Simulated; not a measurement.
## Angle-resolved view of the (100) face of CsCl-type HfOs (slab Hf2Os3)

Aim: the bands that angle-resolved photoemission would see on the (100) face of CsCl-type HfOs (slab Hf2Os3), and the vacuum level. Spin–orbit coupling is left out of the bands unless a step names it.

Program: an electronic-structure code. Level of theory: DFT, LDA, plane-wave PAW, default files, scalar-relativistic, in the first sound run; inputs show where later runs differ. Results are calculated unless marked as measured.

## Step 1: Set-up

It takes space group Pm-3m (No. 221, cubic). Conventional cell: a = 3.239 Å, b = 3.239 Å, c = 3.239 Å, α = 90.00°, β = 90.00°, γ = 90.00°. Nearest to Os lie 8 Hf at 2.81 Å. Hf has 8 Os at 2.81 Å nearest. Farther neighbours are not listed.

## Step 2: The crystal that the slab is cut from

The crystal itself, as given and without relaxation, is the reference for what the surface changes.

Input file input.yaml:

```yaml
crystal:
  lattice:
    - [3.239, 0.0, 0.0]
    - [0.0, 3.239, 0.0]
    - [0.0, 0.0, 3.239]
  atoms:
    - { symbol: Os, position: [0.5, 0.5, 0.5] }
    - { symbol: Hf, position: [0.0, 0.0, 0.0] }
kpoints:
  mp_grid: { grid: [12, 12, 12] }
scf:
  occupations: { method: fermi_dirac, width: 0.05 }
  n_extra_bands: 12
hamiltonian:
  xc: lda
  pseudopotentials: { kind: paw }
output:
  forces: true
  stress: true
  efg: { contact_densities: true }
  dos:
    projected: true
    de: 0.05
    e_range: [-30, 12]
    nscf_kmesh: { grid: [18, 18, 18] }
```

Command:

```
dft run input.yaml --threads 4 --pin off --max-ram 8192MiB --backend cpu --events-out ev --progress --plain --runs-dir out
```

Numbers of over 12 decimals in the logs are rounded to 6 here.

The log of the run:

```text
scf.n_extra_bands = 12 over 21 filled bands (N_el = 42.0): the run solves 33 bands
Hf, Os: output.efg is read without spin–orbit coupling, which moves field gradients at and beside such atoms by some per cent and up to a factor of two; PAW files take it under magnetization.noncollinear and magnetization.spin_orbit
Engine: dft, x86_64-unknown-linux-gnu
Pseudopotentials: kind: paw
Pseudopotential: Os, paw, valence charge 16, recommended cutoff 420 eV (normal), Os.paw
Pseudopotential: Hf, paw, valence charge 26, recommended cutoff 420 eV (normal), Hf.paw
Functional definition: SPW92
  exchange = slater_x
  correlation = pw_c
Crystal: 2 atoms, lattice volume = 33.981 Å³
Basis set: ecut = 420 eV, 691 PW (Γ)
Bands: 33, of which v1, the nominal top of the filled ones, is band 21 counted from 1 (20 counted from 0)
Symmetry: 48 space group operations
Space group: Pm-3m (ITA 221), of the structure as read, at distance tolerance 3.2e-5 Å
k-points: 84 of 1728
Non-local potential: Os, projectors of the file, l = 0: 3, l = 1: 2, l = 2: 2, l = 3: 1
Non-local potential: Hf, projectors of the file, l = 0: 3, l = 1: 2, l = 2: 2, l = 3: 3
PAW form: soft (Blöchl's): semilocal exchange-correlation on the pseudo side does not see the compensation charge
PAW frozen core: Os, regenerated for the run's functional, and the local potential with it (the file was generated under x = pbe(κ = 0.804, μ = 0.219515), c = pbe(β = 0.066725))
PAW frozen core: Hf, regenerated for the run's functional, and the local potential with it (the file was generated under x = pbe(κ = 0.804, μ = 0.219515), c = pbe(β = 0.066725))
PAW one-centre angular grid: Os, 590 points (default); XC on 64 Gauss nodes
PAW one-centre angular grid: Hf, 590 points (default); XC on 64 Gauss nodes
Initial density: superposition of atomic densities (neutral atoms: chi_scale 0, normalization atom), corrected by the library's trained network
Initial wavefunctions: pseudopotential atomic-orbital guess
Functional: x = slater, c = lda
SCF iter   1: F=—  HF=-26596.651052 eV  |F-HF|=—  |Δ(HF+E_count)|=         —  Δρ=7.75e-3  dr2=3.55e-2  ethr=1.77e-3  ⟨swp⟩=5.1  Hψ=10738  notcnv=0  defer=36
preconditioner: auto → Resta (q_TF=auto, 2.826 Å⁻¹)  ε∞=3.9  [insulator: Δε(μ)=0.190 eV  Ē_g=21.222 eV  σ=0.050 eV  W_gap=0.63  n_scr=18 (ndim 8)  ℏωp=36.0 eV  f_vac=0.000  D(μ)=0.21/eV (n_scr^D=0)  ε∞_Penn≈3.9]
SCF iter   2: F=—  HF=-26596.647119 eV  |F-HF|=—  |Δ(HF+E_count)|=   3.93e-3  Δρ=4.59e-3  dr2=1.21e-2  ethr=8.46e-5  ⟨swp⟩=1.1  Hψ=3451  notcnv=0  defer=275
SCF iter   3: F=—  HF=-26596.645943 eV  |F-HF|=—  |Δ(HF+E_count)|=   1.18e-3  Δρ=1.28e-3  dr2=8.17e-4  ethr=2.87e-5  ⟨swp⟩=2.0  Hψ=2971  notcnv=0  defer=275
SCF iter   4: F=—  HF=-26596.644749 eV  |F-HF|=—  |Δ(HF+E_count)|=   1.19e-3  Δρ=4.09e-4  dr2=3.84e-5  ethr=1.95e-6  ⟨swp⟩=2.4  Hψ=4083  notcnv=0  defer=275
SCF iter   5: F=—  HF=-26596.644748 eV  |F-HF|=—  |Δ(HF+E_count)|=   1.54e-6  Δρ=1.17e-4  dr2=2.69e-6  ethr=9.14e-8  ⟨swp⟩=2.0  Hψ=4015  notcnv=0  defer=275
SCF iter   6: F=—  HF=-26596.644744 eV  |F-HF|=—  |Δ(HF+E_count)|=   3.51e-6  Δρ=1.01e-5  dr2=1.79e-8  ethr=2.38e-10  ⟨swp⟩=7.9  Hψ=15615  notcnv=0
SCF iter   7: F=-26596.644744 eV  HF=-26596.644744 eV  |F-HF|=1.68e-8  |Δ(HF+E_count)|=  9.71e-10  Δρ=3.28e-6  dr2=2.03e-9  ethr=4.25e-11  ⟨swp⟩=4.0  Hψ=7299  notcnv=0
SCF 1 converged in 7 iterations: F = -26596.644744 eV  dr2 = 2.03e-9
  greatest PAW one-centre occupation: 1.000 electrons in one spin orbital (limit 2), on the Os atom at site 0 (counted from 0), in its partial waves of l = 0
NSCF: frozen V_eff on 220 k-points
SCF converged after 7 iterations
Free energy (F): -26596.644744 eV
Harris-Foulkes:  -26596.644744 eV  (|F-HF|=1.68e-8)
Internal energy: -26596.643013 eV  (E = F + TS)
E sigma→0 (E₀):  -26596.643879 eV
Entropy (-TS):   -0.001731 eV (-0.866 meV/atom)
Fermi energy:    23.427930 eV
--- Per-component energies (eV) ---
  E_band       = 30.458195
  E_kinetic    = 989.319846
  E_local      = -5628.876713  (includes V_loc(G=0)·N_el)
  E_nonlocal   = -1226.782230
  E_hartree    = 2626.310961
  E_xc         = -563.718641
  E_vxc        = -551.823507  (∫ρ·V_xc dr)
  E_paw        = -15434.576541  (= ΣΔE_a)
  E_vpaw       = 1195.998882  (= ΣTr[D̂ρ^β])
  E_aug_tail   = -0.000052  (compensation charges beyond the density's cutoff)
  E_ewald      = -7361.139620
  E_core_change = 2.819977  (= ΣΔE_core)
  E_smearing   = -0.001731  (= −TS)
  E_closure    = -0.000000  (closes the sum)
  Σ components = -26596.644744   (vs F -26596.644744, Δ=0.00e0)
--- Forces (eV/Å), atoms counted from 1 ---
  atom   1  Os     0.00000000     0.00000000     0.00000000
  atom   2  Hf    -0.00000000     0.00000000     0.00000000
  max |Σ_I F_I| component: 6.31e-30 eV/Å
--- Stress (GPa, compression-positive) ---
       -8.599801       0.000000       0.000000
        0.000000      -8.599801       0.000000
        0.000000       0.000000      -8.599801
  P = ⅓ Tr σ = -8.5998 GPa (-85.998 kbar)
--- PAW observables at the nuclei: V_zz in 10²¹ V/m², potentials from the cell's mean, atoms counted from 1 ---
  atom   1  Os V_zz =    +0.000000   η = 0.0000   by run symmetry: forbidden
            electrostatic potential = -15464.607971 V   contact ρ = 10272513.569867 e/Å³
  atom   2  Hf V_zz =    -0.000000   η = 0.0000   by run symmetry: forbidden
            electrostatic potential = -14190.486109 V   contact ρ = 7500258.724660 e/Å³
--- Band table (eV; the first three rows and the last of 84) ---
  k-point 0: bands = [... 17 lower, 18.1155, 21.8600, 21.8600, 21.8600, 25.8898, 25.8898, 29.4440, 29.4440, ... 8 higher]
  k-point 1: bands = [... 17 lower, 18.2355, 21.8394, 21.8394, 21.9112, 25.6781, 25.9563, 28.6277, 28.6277, ... 8 higher]
  k-point 2: bands = [... 17 lower, 18.5628, 21.7900, 21.7900, 22.0580, 25.1071, 26.0914, 27.4093, 27.4093, ... 8 higher]
  k-point 83: bands = [... 17 lower, 20.2881, 21.4022, 21.4022, 21.4022, 24.0316, 24.0316, 27.6473, 29.6661, ... 8 higher]
```

Elapsed: 4 s, on 4 threads of AMD EPYC 7B13 (Zen 3), shared host; peak memory 0.55 GiB; 13 s of CPU time.

This step gave:

* free energy: -26596.6447 eV
* energy at zero smearing: -26596.6439 eV
* smearing term TS: 0.001731 eV
* Fermi energy: 23.43 eV
* symmetry operations: 48
* pressure: -8.600 GPa
* zero of energy: Fermi level
* share of occupied states in no projected shell: 0.0085 of the occupied states in the window
* DOS at the Fermi level: 0.3011 states/eV/cell

The DOS has structure finer than the step of the table below, so its rows give means over 2 eV, whole bins alone (the curve runs from -13.2 to 11.9 eV). Peaks (eV: height): total -11.7: 140; Hf 4f -11.7: 140; Os 5d -4.4: 1.55, -3.2: 3.41, -2.1: 2.62, 0.8: 1.63; Hf 5d -3.1: 1.17, 1.9: 1.85, 2.5: 2.39, 4.9: 1.32; Os 6s -5.7: 0.294, 2.5: 0.173, 8.9: 0.247, 10.3: 0.227.

* holds the states left over by the projection beside any projected weight of its own, shared among the starred shells. Table of DOS by E, zero at the Fermi level; means over each step; 7 of 8 lines; values in states/eV/cell:

```
E (eV)  total    Hf 4f    Os 5d    Hf 5d   Os 6s   Hf 6s   Hf 6p*
   -12   7.00     6.99  0.00595  0.00159  8.0e-4  3.2e-4   3.0e-4
   -10      0        0        0        0       0       0        0
    -8  0.122        0  0.00157  0.00279  0.0499  0.0646  0.00191
    -6  0.727   4.5e-4    0.186    0.184   0.188   0.152   0.0121
    -4   2.17  0.00267     1.34    0.613  0.0734   0.103   0.0222
    -2   2.74  0.00371     1.86    0.639  0.0764  0.0626   0.0504
     0  0.789   5.3e-4    0.400    0.266  0.0304  0.0356   0.0284
     2   2.38   7.5e-4    0.737     1.39  0.0794  0.0540   0.0570
     4   1.01   3.4e-4    0.170    0.737  0.0264  0.0320   0.0229
     6   1.38   2.6e-4    0.170    0.815  0.0807   0.154   0.0795
     8  0.695        0   0.0435    0.139   0.117   0.127    0.134
    10  0.896        0   0.0259   0.0767   0.175   0.153    0.232
```

Recipe: projected DOS times atomic cross section and asymmetry factor (linear light, 30° from the polarisation), occupied states only, Fermi edge at 20 K, a Lorentzian width of 0.1 eV growing by 0.08 eV per eV of binding energy, and a resolution of 0.3 eV. Curves are cut 10 eV under the photon energy, above any shell that the free atom's threshold puts out of reach, or at the lower edge of the window: 10.7 eV at 21.2 eV, 13.2 eV at 100 eV, 13.2 eV at 1486.7 eV, 13.2 eV at 5950 eV and 13.2 eV at 8047.8 eV. Matrix elements of the solid and inelastic losses aren't modelled, nor non-dipole terms, which matter above 3 keV.

How the area divides among the shells (%):

```csv
shell,21.2 eV,100 eV,1486.7 eV,5950 eV,8047.8 eV
Os 6s,0.1,0.2,0.2,2.3,3.7
Os 5d,67.2,18.9,12.2,43.1,49.1
Hf 6s,0.0,0.1,0.2,1.6,2.6
Hf 5d,32.4,3.4,2.8,8.5,9.4
Hf 4f,0.0,77.4,84.5,44.3,34.8
```

At this lattice the functional leaves a pressure of -8.6 GPa, which narrows the bands against the functional's own equilibrium. At the Fermi level the DOS is 0.30 states/eV a cell, and on the broadened curves Hf 5d holds 46 % of the total there.

## Step 3: Relaxation

System of this step: Hf2Os3. The cell holds 5 atoms: 3 Os and 2 Hf. Its edges and angles: a = 3.239 Å, b = 3.239 Å, c = 22.478 Å, α = 90.0°, β = 90.0°, γ = 90.0°. It derives from HfOs. How the cell was made: not stoichiometric; both faces alike. Regions: L1, 1 atom (1 Os); L2, 1 atom (1 Hf); L3, 1 atom (1 Os); rest, 2 atoms (1 Hf and 1 Os). Vacuum lies along c.

Levels and vacuum steps follow bond lengths, so the atoms are relaxed first. 1 atoms are held to stand for the bulk.

Input file input.yaml:

```yaml
crystal:
  lattice:
    - [3.239, 0.0, 0.0]
    - [0.0, 3.239, 0.0]
    - [0.0, 0.0, 22.478]
  atoms:
    - { symbol: Os, position: [0.5, 0.5, 0.64409645] }
    - { symbol: Hf, position: [1.0, 1.0, 0.572048225] }
    - { symbol: Os, position: [0.5, 0.5, 0.5] }
    - { symbol: Hf, position: [1.0, 1.0, 0.427951775] }
    - { symbol: Os, position: [0.5, 0.5, 0.35590355] }
kpoints:
  mp_grid: { grid: [10, 10, 1] }
scf:
  occupations: { method: fermi_dirac, width: 0.05 }
  n_extra_bands: 8
hamiltonian:
  xc: lda
  pseudopotentials: { kind: paw }
output:
  forces: true
  write_potential: true
  volumetric_format: []
relax:
  f_tol: 0.03
  max_steps: 45
  constraints: [{ sites: [2] }]
```

The log of the run:

```text
[...]
Crystal: 5 atoms, lattice volume = 235.819 Å³
Basis set: ecut = 420 eV, 4675 PW (Γ)
Bands: 58, of which v1, the nominal top of the filled ones, is band 50 counted from 1 (49 counted from 0)
Symmetry: 16 space group operations
[...]
k-points: 21 of 100
[...]
SCF iter   1: F=—  HF=-64305.116095 eV  |F-HF|=—  |Δ(HF+E_count)|=         —  Δρ=6.11e-3  dr2=1.67e-1  ethr=1.77e-3  ⟨swp⟩=7.5  Hψ=4469  notcnv=0  defer=2
[...]
SCF iter   6: F=-64305.089346 eV  HF=-64305.089351 eV  |F-HF|=5.06e-6  |Δ(HF+E_count)|=   4.18e-6  Δρ=4.36e-5  dr2=7.40e-6  ethr=2.25e-8  ⟨swp⟩=13.0  Hψ=13413  notcnv=0
SCF 1 converged in 6 iterations: F = -64305.089346 eV  dr2 = 7.40e-6
[...]
relax step   1: F+E_penalty+E_count = -64305.08934630 eV  Δ(F+E_penalty+E_count) = +0.000e0 eV  max|allowed force component| = 2.691e0 eV/Å  Δτ_max = 0.0000 Å  (6 SCF iters, dr2 threshold 2.25e-5 eV, accepted)
[...]
iter 1 solved again at ethr=1.49e-3 eV; its pass at ethr=3.10e-3 eV (dr2=1.49e0 eV) is discarded
[...]
SCF iter   7: F=-64305.840680 eV  HF=-64305.840678 eV  |F-HF|=1.93e-6  |Δ(HF+E_count)|=   8.46e-6  Δρ=4.74e-5  dr2=6.53e-6  ethr=1.00e-7  ⟨swp⟩=11.0  Hψ=12143  notcnv=0
SCF 2 converged in 7 iterations: F = -64305.840680 eV  dr2 = 6.53e-6
  Residual-converged pass: ⟨swp⟩=1.0  Hψ=1302  notcnv=0  max |occ|·‖R‖ = 7.1e-9 eV (tolerance 1.0e-8 eV)  dr2=6.53e-6  dr2_onsite=3.44e-7  max |Δocc| = 1.0e-10
relax step   2: F+E_penalty+E_count = -64305.84067999 eV  Δ(F+E_penalty+E_count) = -7.513e-1 eV  max|allowed force component| = 1.077e0 eV/Å  Δτ_max = 0.1949 Å  (7 SCF iters, dr2 threshold 1.00e-4 eV, accepted)
SCF iter   1: F=—  HF=-64306.362494 eV  |F-HF|=—  |Δ(HF+E_count)|=         —  Δρ=2.37e-2  dr2=5.00e0  ethr=3.10e-3  ⟨swp⟩=6.0  Hψ=3282  notcnv=0
[...]
SCF iter   7: F=-64305.994197 eV  HF=-64305.994199 eV  |F-HF|=1.99e-6  |Δ(HF+E_count)|=   3.58e-5  Δρ=9.98e-5  dr2=2.86e-5  ethr=7.25e-8  ⟨swp⟩=12.2  Hψ=14251  notcnv=0
SCF 3 converged in 7 iterations: F = -64305.994197 eV  dr2 = 2.86e-5
relax step   3: F+E_penalty+E_count = -64305.99419744 eV  Δ(F+E_penalty+E_count) = -1.535e-1 eV  max|allowed force component| = 6.647e-1 eV/Å  Δτ_max = 0.1917 Å  (7 SCF iters, dr2 threshold 7.25e-5 eV, accepted)
[...]
relax step   4: F+E_penalty+E_count = -64306.03810188 eV  Δ(F+E_penalty+E_count) = -4.390e-2 eV  max|allowed force component| = 6.922e-2 eV/Å  Δτ_max = 0.0524 Å  (7 SCF iters, dr2 threshold 7.08e-5 eV, accepted)
SCF iter   1: F=—  HF=-64306.038752 eV  |F-HF|=—  |Δ(HF+E_count)|=         —  Δρ=6.80e-4  dr2=1.88e-3  ethr=3.68e-5  ⟨swp⟩=2.1  Hψ=1794  notcnv=0  defer=25
[...]
SCF iter   7: F=-64306.038598 eV  HF=-64306.038598 eV  |F-HF|=2.57e-8  |Δ(HF+E_count)|=   1.79e-8  Δρ=1.79e-6  dr2=3.81e-8  ethr=1.00e-10  ⟨swp⟩=8.2  Hψ=8564  notcnv=0
SCF 5 converged in 7 iterations: F = -64306.038598 eV  dr2 = 3.81e-8
relax step   5: F+E_penalty+E_count = -64306.03859796 eV  Δ(F+E_penalty+E_count) = -4.961e-4 eV  max|allowed force component| = 3.547e-3 eV/Å  Δτ_max = 0.0065 Å  (7 SCF iters, accepted)
NSCF: frozen V_eff on 21 k-points
the band table was solved once a step of the walk had ended and its energy, with any forces and stress, was formed, with the checks that follow a solve (5684 applications of the Hamiltonian). They found nothing against the state; the energy, forces and stress were not computed again (output.eigenvalues in the input reference)
WARN: The output density's exchange-correlation potential varies sharply where the density is thin. Do not read a vacuum level from v_tot or v_xc, or from such a field of the output density. On a cell that repeats whose density bears no net charge and no dipole along the vacuum's axis use v_es (v_loc + v_h of the components); under efield.dipole_correction with no amplitude use v_es + v_field, which holds any externa [...]
SCF converged after 7 iterations
Free energy (F): -64306.038598 eV
[...]
Internal energy: -64305.987441 eV  (E = F + TS)
E sigma→0 (E₀):  -64306.013020 eV
Entropy (-TS):   -0.051157 eV (-10.231 meV/atom)
Fermi energy:    5.049776 eV
[...]
--- Forces (eV/Å), atoms counted from 1 ---
  atom   1  Os     0.00000000     0.00000000     0.00336976
  atom   2  Hf    -0.00000000     0.00000000    -0.00354747
  atom   3  Os    -0.00000000    -0.00000000     0.00000000
  atom   4  Hf     0.00000000     0.00000000     0.00354747
  atom   5  Os    -0.00000000     0.00000000    -0.00336976
  max |Σ_I F_I| component: 2.11e-25 eV/Å
--- Band table (eV; the first three rows and the last of 21) ---
  k-point 0: bands = [... 46 lower, 4.6421, 4.6421, 4.8127, 4.8127, 4.9335, 4.9596, 5.1438, 6.8617, ... 4 higher]
  k-point 1: bands = [... 46 lower, 4.5926, 4.5944, 4.6345, 4.8031, 4.8194, 5.2350, 5.4624, 7.1047, ... 4 higher]
  k-point 2: bands = [... 46 lower, 3.9090, 4.4794, 4.5061, 4.7868, 4.9961, 5.6158, 6.1574, 7.5279, ... 4 higher]
  k-point 20: bands = [... 46 lower, 4.3372, 5.7159, 5.9460, 5.9883, 6.2701, 6.4859, 6.5021, 6.8594, ... 4 higher]
--- Relaxed structure (5 steps of the walk, 5 accepted, 0 SCFs on fresh bases) ---
  F+E_penalty+E_count = -64306.03859796 eV   max|allowed force component| = 3.547e-3 eV/Å
  atoms:
    - { symbol: Os, position: [0.500000, 0.500000, 0.629523] }
    - { symbol: Hf, position: [1.000000, 1.000000, 0.571913] }
    - { symbol: Os, position: [0.500000, 0.500000, 0.5] }
    - { symbol: Hf, position: [1.000000, 1.000000, 0.428087] }
    - { symbol: Os, position: [0.500000, 0.500000, 0.370477] }
```

Run time: 15 s. Hardware: 4 threads; peak memory 0.79 GiB.

Relaxation path:

```
step  energy less that of the first step (eV)  largest force component (eV/Å)
   1                                   0.0000                          2.6907
   2                                  -0.7513                          1.0768
   3                                  -0.9049                          0.6647
   4                                  -0.9488                          0.0692
   5                                  -0.9493                          0.0035
```

Forces are held to the 16 operations that the run works with; a distortion that breaks them can't arise in this run.

The atoms that moved most (Å):

```
atom     dx     dy      dz  length
 Os5  0.000  0.000   0.328   0.328
 Os1  0.000  0.000  -0.328   0.328
```

Final coordinates:

```xyz
5
Lattice="3.2390 0.0000 0.0000 0.0000 3.2390 0.0000 0.0000 0.0000 22.4780" Properties=species:S:1:pos:R:3
Os    1.6195    1.6195   14.1504
Hf    3.2390    3.2390   12.8555
Os    1.6195    1.6195   11.2390
Hf    3.2390    3.2390    9.6225
Os    1.6195    1.6195    8.3276
```

This step gave:

```yaml
free_energy: -64306.0386 eV
energy_at_zero_smearing: -64306.0130 eV
smearing_term_ts: 0.05116 eV
fermi_energy: 5.050 eV
symmetry_operations: 16
work_function_upper_face: 4.615 eV
work_function_lower_face: 4.615 eV
```

The relaxation ends 190 meV an atom lower, with a largest force component of 0.0035 eV/Å on the free atoms.

[end of part 1 of 3]

[Logs are printed without paths, hosts, clocks, repeated set-up lines and the standing remarks that a program may print on its own settings, such as how far it seeks lower states.]

[Hosts, paths, dates, database ids (printed as entryN), source tags and the programs' standing remarks are cut or masked in the printed files.]

[Maps of the electrostatic potential energy from the program leave out the sawtooth potential of an applied field or a dipole correction, so their vacuum need not be flat; work functions include it.]
